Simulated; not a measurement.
# SmCu (P4/mmm): from the cell to its phonons

The cell of SmCu (P4/mmm) is at rest. What are its phonons?

Calculated with an electronic-structure code; DFT LDA, scalar-relativistic, plane waves, PAW.

In doubt: a part-filled 4f shell, where there is one, can sit in one of many states, so energies may not be the lowest and differences between runs may mislead; derivatives with an open 4f shell can jump between states, which bears on forces and vibrations.

## 1. Set-up

It takes space group P4/mmm (No. 123, tetragonal). The conventional cell has a = 3.407 Å, b = 3.407 Å, c = 3.507 Å, α = 90.00°, β = 90.00°, γ = 90.00°. Nearest to Sm lie 8 Cu at 2.98 Å. Cu has 8 Sm at 2.98 Å nearest. Farther neighbours are not listed.

## 2. Linear response at the zone centre

The cell comes from relaxations at this level that are not shown. The zone centre is the only wavevector solved here; it holds the modes that light can see, as far as symmetry allows. No field response is asked, since the mesh shows no gap.

The input, input.yaml:

```yaml
crystal:
  lattice:
    - [3.4066715518, 0.0, 0.0]
    - [0.0, 3.4066715518, 0.0]
    - [0.0, 0.0, 7.0140753308]
  atoms:
    - { symbol: Sm, position: [0.5, 0.5, 0.25], spin: 6.14 }
    - { symbol: Sm, position: [0.5, 0.5, 0.75], spin: -6.14 }
    - { symbol: Cu, position: [0.0, 0.0, 0.0] }
    - { symbol: Cu, position: [0.0, 0.0, 0.5] }
kpoints:
  mp_grid: { grid: [12, 12, 6] }
hamiltonian:
  xc: lda
scf:
  occupations: { method: gaussian, width: 0.15 }
output:
  eigenvalues: true
  populations: true
magnetization:
  spin_polarized: true
phonons:
  method: dfpt
```

Run with:

```bash
$ dft run input.yaml --threads 8 --pin off --max-ram 14336MiB --backend cpu --events-out ev --progress --plain --runs-dir out
```

Numbers of over 12 decimals in the logs are rounded to 6 here.

What it wrote:

```text
Warning: where an SCF of this run starts from atoms to list the orders of its open shells, Sm (site 0, from 0) starts with 5.22 μB on its 4f shell and 0.78 μB on its 5d shell, in the place of the 6.14 μB that the deck gives it: its open shells can hold no more by Hund's first rule. To start from spheres of the given moment, type scf.initial_density.shell_occupations: []
Warning: where an SCF of this run starts from atoms to list the orders of its open shells, Sm (site 1, from 0) starts with -5.22 μB on its 4f shell and -0.78 μB on its 5d shell, in the place of the -6.14 μB that the deck gives it: its open shells can hold no more by Hund's first rule. To start from spheres of the given moment, type scf.initial_density.shell_occupations: []
Sm: projections on atomic orbitals take those of the free atom [Kr 4d10] 4f6 5s2 5p6 5d0 6s2, of charge +0.00 (hamiltonian.pseudopotentials.projection_atoms); the dataset's partial waves leave at most 1.0e-3 of an orbital's norm unspanned inside its sphere
zone centre: on kpoints.mp_grid the ground state, and the responses unless they are solved on pairs of k-points, stand on 196 of the mesh's 864 k-points, reduced under 4 symmetry operations, with k and −k counted as one. Each operation leaves every solved displacement unchanged or reverses it
Engine: dft, aarch64-unknown-linux-gnu
Pseudopotentials: kind: paw
Pseudopotential: Sm, paw, valence charge 16, recommended cutoff 420 eV (normal), Sm.paw
Pseudopotential: Cu, paw, valence charge 19, recommended cutoff 420 eV (normal), Cu.paw
Functional definition: SPW92
  exchange = slater_x
  correlation = pw_c
Crystal: 4 atoms, lattice volume = 81.401 Å³
Basis set: ecut = 420 eV, 1595 PW (Γ), exchange–correlation on 48×48×96 points (8 copies of the dense FFT grid, shifted against one another)
Bands: 50, of which v1, the nominal top of the filled ones, is band 35 counted from 1 (34 counted from 0)
Symmetry: 16 space group operations
Space group: P4/mmm (ITA 123), of the structure as read, at distance tolerance 4.3e-5 Å
Magnetic group: BNS 123.348 (UNI 1008), of the structure as read, at distance tolerance 4.3e-5 Å
k-points: 112 of 864
Non-local potential: Sm, projectors of the file, l = 0: 3, l = 1: 2, l = 2: 2, l = 3: 3
Non-local potential: Cu, projectors of the file, l = 0: 3, l = 1: 2, l = 2: 3, l = 3: 1
PAW form: soft (Blöchl's): semilocal exchange-correlation on the pseudo side does not see the compensation charge
PAW frozen core: Sm, regenerated for the run's functional, and the local potential with it (the file was generated under x = pbe(κ = 0.804, μ = 0.219515), c = pbe(β = 0.066725))
PAW frozen core: Cu, regenerated for the run's functional, and the local potential with it (the file was generated under x = pbe(κ = 0.804, μ = 0.219515), c = pbe(β = 0.066725))
PAW one-centre angular grid: Sm, 590 points (default); XC on 64 Gauss nodes
PAW one-centre angular grid: Cu, 590 points (default); XC on 64 Gauss nodes
Initial density: superposition of atomic densities (chi_scale 0.1, normalization cell)
Starting moments: Σ|m| = 12.28 μB on 2 of 4 sites
Starting magnetic order: antiferromagnet; a translation exchanges its spin sublattices: spin-degenerate at every k-point
Initial wavefunctions: pseudopotential atomic-orbital guess
Functional: x = slater, c = lda
SCF 1 converged in 15 iterations: F = -29208.539062 eV  dr2 = 6.12e-8
  greatest PAW one-centre occupation: 1.000 electrons in one spin orbital (limit 2), on the Cu atom at site 3 (counted from 0), in its partial waves of l = 0
a single point of the input's cell can leave the moments in the input for a lower state (scf.lower_state_search): this run first made a single point of its cell. This run's own SCFs start from the density of the state that the single point found, with the moments in the input. The single point stayed on the moments in the input.
k-points: 196 of 864 (irreducible under 4 space group operations, time reversal used)
Initial density: read from a saved state, or passed on in memory by an earlier SCF of this step, an earlier step, the calling program or the single point that the run made first
Stability of the state it starts from, as read at its close in the collinear treatment: not read negative (Ritz values of 1 − χ₀K, real part plus size of imaginary part, from 0.58 to 0.61, by its mixing steps under the symmetry group of the SCF that read it); its run was given moments
Starting moments: Σ|m| = 12.28 μB on 2 of 4 sites; this step starts from the density that it was given
iter 1 solved again at ethr=7.08e-10 eV; its pass at ethr=3.10e-3 eV (dr2=4.96e-7 eV) is discarded
SCF iter   1: F=—  HF=-29208.539061 eV  |F-HF|=—  |Δ(HF+E_count)|=         —  Δρ=2.21e-6 (↑2.21e-6 ↓2.21e-6)  dr2=1.07e-8  dr2_m=2.61e-10  M=0.000 μB ∫|m|=11.715 μB  β_m=0.65  ethr=7.08e-10  ⟨swp⟩=5.1  Hψ=73325  notcnv=0
preconditioner: auto → Kerker (q_TF=auto, 2.661 Å⁻¹)  [metal: Δε(μ)=0.013 eV  Ē_g=8.736 eV  σ=0.150 eV  W_gap=0.05  n_scr=28 (ndim 8)  ℏωp=29.1 eV  f_vac=0.000  D(μ)=18.17/eV (n_scr^D=354)]
spin=Collinear: Kerker preconditioning applied to the charge; magnetization (m = ρ↑ − ρ↓) channel mixes plain (no charge-response kernel on spin).
SCF iter   2: F=—  HF=-29208.539062 eV  |F-HF|=—  |Δ(HF+E_count)|=   6.61e-7  Δρ=5.03e-6 (↑5.03e-6 ↓5.03e-6)  dr2=5.06e-8  dr2_m=6.47e-11  M=0.000 μB ∫|m|=11.715 μB  β_m=0.30  ethr=1.53e-11  ⟨swp⟩=2.0  Hψ=16241  notcnv=0
SCF iter   3: F=—  HF=-29208.539062 eV  |F-HF|=—  |Δ(HF+E_count)|=   8.81e-9  Δρ=1.05e-6 (↑1.05e-6 ↓1.05e-6)  dr2=2.56e-9  dr2_m=1.27e-10  M=0.000 μB ∫|m|=11.715 μB  β_m=0.65  ethr=1.53e-11  ⟨swp⟩=2.0  Hψ=15606  notcnv=0
SCF iter   4: F=—  HF=-29208.539062 eV  |F-HF|=—  |Δ(HF+E_count)|=  3.64e-10  Δρ=3.94e-7 (↑3.94e-7 ↓3.94e-7)  dr2=1.63e-10  dr2_m=3.75e-11  M=0.000 μB ∫|m|=11.715 μB  β_m=0.62  ethr=3.65e-12  ⟨swp⟩=2.1  Hψ=15001  notcnv=0
SCF iter   5: F=—  HF=-29208.539062 eV  |F-HF|=—  |Δ(HF+E_count)|=  4.37e-11  Δρ=1.77e-7 (↑1.77e-7 ↓1.77e-7)  dr2=8.59e-11  dr2_m=1.25e-12  M=0.000 μB ∫|m|=11.715 μB  β_m=0.72  ethr=1.00e-12  ⟨swp⟩=2.0  Hψ=11319  notcnv=0
SCF iter   6: F=—  HF=-29208.539062 eV  |F-HF|=—  |Δ(HF+E_count)|=  1.09e-11  Δρ=1.63e-7 (↑1.63e-7 ↓1.63e-7)  dr2=4.57e-11  dr2_m=4.10e-12  M=0.000 μB ∫|m|=11.715 μB  β_m=0.82  ethr=1.00e-12  ⟨swp⟩=1.0  Hψ=9803  notcnv=0
SCF iter   7: F=—  HF=-29208.539062 eV  |F-HF|=—  |Δ(HF+E_count)|=  3.64e-12  Δρ=5.90e-8 (↑5.90e-8 ↓5.90e-8)  dr2=4.96e-12  dr2_m=1.07e-12  M=0.000 μB ∫|m|=11.715 μB  β_m=0.91  ethr=1.00e-12  ⟨swp⟩=1.0  Hψ=9802  notcnv=0
SCF iter   8: F=—  HF=-29208.539062 eV  |F-HF|=—  |Δ(HF+E_count)|=  7.28e-12  Δρ=3.74e-8 (↑3.74e-8 ↓3.74e-8)  dr2=2.11e-12  dr2_m=4.36e-13  M=0.000 μB ∫|m|=11.715 μB  β_m=0.95  ethr=1.00e-12  ⟨swp⟩=1.0  Hψ=9801  notcnv=0
SCF iter   9: F=—  HF=-29208.539062 eV  |F-HF|=—  |Δ(HF+E_count)|=  1.46e-11  Δρ=2.19e-8 (↑2.19e-8 ↓2.19e-8)  dr2=9.84e-13  dr2_m=1.23e-13  M=0.000 μB ∫|m|=11.715 μB  β_m=0.98  ethr=1.00e-12  ⟨swp⟩=1.0  Hψ=9802  notcnv=0
SCF iter  10: F=-29208.539062 eV  HF=-29208.539062 eV  |F-HF|=1.09e-11  |Δ(HF+E_count)|=  3.64e-12  Δρ=9.75e-9 (↑9.75e-9 ↓9.75e-9)  dr2=8.88e-14  dr2_m=3.36e-14  M=0.000 μB ∫|m|=11.715 μB  ethr=1.00e-12  ⟨swp⟩=4.0  Hψ=39725  notcnv=0
SCF 2 converged in 10 iterations: F = -29208.539062 eV  dr2 = 8.88e-14
DFPT response loops at Γ: preconditioner auto → Kerker (q_TF=auto, 2.661 Å⁻¹) (partly filled bands, converged f_vac=0.000); β = 1.00, the filter's whole step (`scf.mixing.beta` (0.30) is not read by the response loops under this deck's `scf.mixing.preconditioner`; to damp them name `kerker` or `kerker_dos`, under which they read `scf.mixing.beta`, and type it under 1.00, their step now; both keys bind the ground state too); Broyden in place of MSR1
SCF converged after 10 iterations
Magnetization: 0.0000 μB (35.0000 up, 35.0000 down)
Absolute magnetization: 11.7279 μB (∫|ρ↑−ρ↓|, with the PAW one-centre terms)
Spin contamination: 5.4496 ħ² per cell (⟨S²⟩ above its minimum at these occupations)
Per-site moments (μB) at R_I (Å): [(5.580422, 1.229052), (-5.580422, 1.229052), (1.3162945232418024e-16, 1.229052), (-1.1810141258770208e-16, 1.229052)]
Free energy (F): -29208.539062 eV
Harris-Foulkes:  -29208.539062 eV  (|F-HF|=1.09e-11)
Internal energy: -29208.334640 eV  (E = F + TS)
E sigma→0 (E₀):  -29208.436851 eV
Entropy (-TS):   -0.204422 eV (-51.106 meV/atom)
Fermi energy:    14.411795 eV
--- Per-component energies (eV) ---
  E_band       = -731.939794
  E_kinetic    = 1279.995378
  E_local      = -12232.399086  (includes V_loc(G=0)·N_el)
  E_nonlocal   = 1593.299065
  E_hartree    = 5292.100148
  E_xc         = -530.381583
  E_vxc        = -618.796540  (∫ρ·V_xc dr)
  E_paw        = -15244.510370  (= ΣΔE_a)
  E_vpaw       = -1338.239356  (= ΣTr[D̂ρ^β])
  E_aug_tail   = 0.000432  (compensation charges beyond the density's cutoff)
  E_ewald      = -9369.318153
  E_core_change = 2.879530  (= ΣΔE_core)
  E_smearing   = -0.204422  (= −TS)
  E_closure    = 0.000000  (closes the sum)
  Σ components = -29208.539062   (vs F -29208.539062, Δ=0.00e0)
--- Band table (eV; the first three rows and the last of 392) ---
  k-point 0 ↑: bands = [... 31 lower, 14.2681, 14.2681, 14.3151, 14.3310, 14.3310, 14.8352, 15.3290, 15.5980, ... 11 higher]
  k-point 1 ↑: bands = [... 31 lower, 14.2676, 14.2676, 14.3150, 14.3274, 14.3274, 14.8385, 15.3530, 15.5979, ... 11 higher]
  k-point 2 ↑: bands = [... 31 lower, 14.2662, 14.3149, 14.3209, 14.3209, 14.4445, 14.8450, 15.3383, 15.5979, ... 11 higher]
  k-point 195 ↓: bands = [... 31 lower, 13.9815, 14.0370, 14.2135, 14.2135, 14.2826, 14.4367, 14.7853, 14.7853, ... 11 higher]
--- Phonons (Γ-DFPT): 6 representative perturbations + reference, on 196 of 864 k-points (Σ response iterations 44) ---
  k mesh reduced under 4 symmetry operations, with k and −k counted as one. Each operation leaves every solved displacement unchanged or reverses it
  ASR residual: 3.573e-5 → 0.000e0 eV/Å²; symmetrization residual: 7.432e-6 eV/Å²
  ASR residual per site (eV/Å²): 1.77e-5 1.91e-5 3.57e-5 3.57e-5
  Γ frequencies (cm⁻¹): 0.00 0.00 0.00 67.89 67.89 94.55 110.29 113.78 113.78 136.83 136.83 140.64
  non-analytic LO–TO correction: not included (Born effective charges unavailable; polar crystals: no LO–TO splitting at Γ)
--- Löwdin populations: 4 sites ---
  site symbol       q [e]    m [muB]
     0     Sm     16.4832     5.9207
     1     Sm     16.4832    -5.9207
     2     Cu     18.4487     0.0000
     3     Cu     18.4487     0.0000
  spilling = 0.001947 (of n_electrons = 70.000000)
```

Elapsed: 7.3 min, on 8 threads of Arm Neoverse N1, shared host; peak memory 4 GiB; 54 min of CPU time.

This step gave:

```
absolute magnetization                                  : 11.73 μB
site moments                                            : 5.580, -5.580, 1.32e-16, -1.18e-16 μB
volume per atom                                         : 20.35 Å³
gap on the k-mesh                                       : 0 eV
sum-rule residual before enforcement                    : 3.57e-5 eV/Å²
highest optical mode at the zone centre (no LO-TO term) : 140.6 cm⁻¹
lowest optical zone-centre mode                         : 67.89 cm⁻¹
```

Patterns of degenerate modes are one choice out of their space. Modes at Γ, with each element's share of the kinetic energy:

| mode | frequency (cm⁻¹) | Sm % | Cu % |
| --- | --- | --- | --- |
| 1 | 0.0 | 70 | 30 |
| 2 | 0.0 | 70 | 30 |
| 3 | 0.0 | 70 | 30 |
| 4 | 67.9 | 100 | 0 |
| 5 | 67.9 | 100 | 0 |
| 6 | 94.5 | 0 | 100 |
| 7 | 110.3 | 100 | 0 |
| 8 | 113.8 | 0 | 100 |
| 9 | 113.8 | 0 | 100 |
| 10 | 136.8 | 30 | 70 |
| 11 | 136.8 | 30 | 70 |
| 12 | 140.6 | 30 | 70 |

Displacements in mode 5 (67.9 cm⁻¹), the largest set to 1:
```
Sm1  0.00 -1.00  0.00
Sm2  0.00  1.00  0.00
Cu3  0.00  0.00  0.00
Cu4  0.00  0.00  0.00
```

Displacements in mode 12 (140.6 cm⁻¹), the largest set to 1:
```
Sm1  0.00  0.00 -0.42
Sm2  0.00  0.00 -0.42
Cu3  0.00  0.00  1.00
Cu4  0.00  0.00  1.00
```

Before it was imposed, the acoustic sum rule was missed by 3.6e-5 eV/Å². Small misses are needed for a sound result but don't prove that mesh and cutoff are converged. The lowest optical mode is real, 67.9 cm⁻¹.

## 3. What came out

- space group (within 0.01 Å): P4/mmm
- volume per atom: 20.4 Å³
- electronic character: no gap on this mesh
- highest optical mode at the zone centre (no LO-TO term): 141 cm⁻¹
- lowest optical zone-centre mode: 67.9 cm⁻¹
- imaginary modes at Γ (the only wavevector solved): none
- net magnetic moment of the cell as run: 0 μB

In words: No mode at the zone centre of the cell as run is imaginary. The optical modes at Γ span 68 to 141 cm⁻¹. The dispersion is not part of this account. The highest mode in this list at Γ, 140.6 cm⁻¹, is mostly motion of Cu (70 % of the kinetic energy). The magnetic order is imposed (antiferromagnetic, q = (0, 0, 0.5), in the reciprocal basis of the primitive cell) and the runs use its cell of 4 atoms, a multiple of the chemical cell, so that Γ here also holds zone-boundary modes of the chemical cell; it can lower the symmetry of the database entry. The magnetic state is the one that the run reached from its starting moments; a lower one was not ruled out. With no gap, or one that is small against the smearing, the frequencies hang on the k mesh and the smearing, most of all near Kohn anomalies. The 4f shell is treated without a U, so valence and screening may be off. Spin-orbit coupling is left out, which can matter for the heavy elements here. These are harmonic frequencies at zero temperature: anharmonic shifts, linewidths and thermal expansion are left out.

[Logs are printed without paths, hosts, clocks, repeated set-up lines and the standing remarks that a program may print on its own settings, such as how far it seeks lower states.]

[Hosts, paths, dates, database ids (printed as entryN), source tags and the programs' standing remarks are cut or masked in the printed files.]
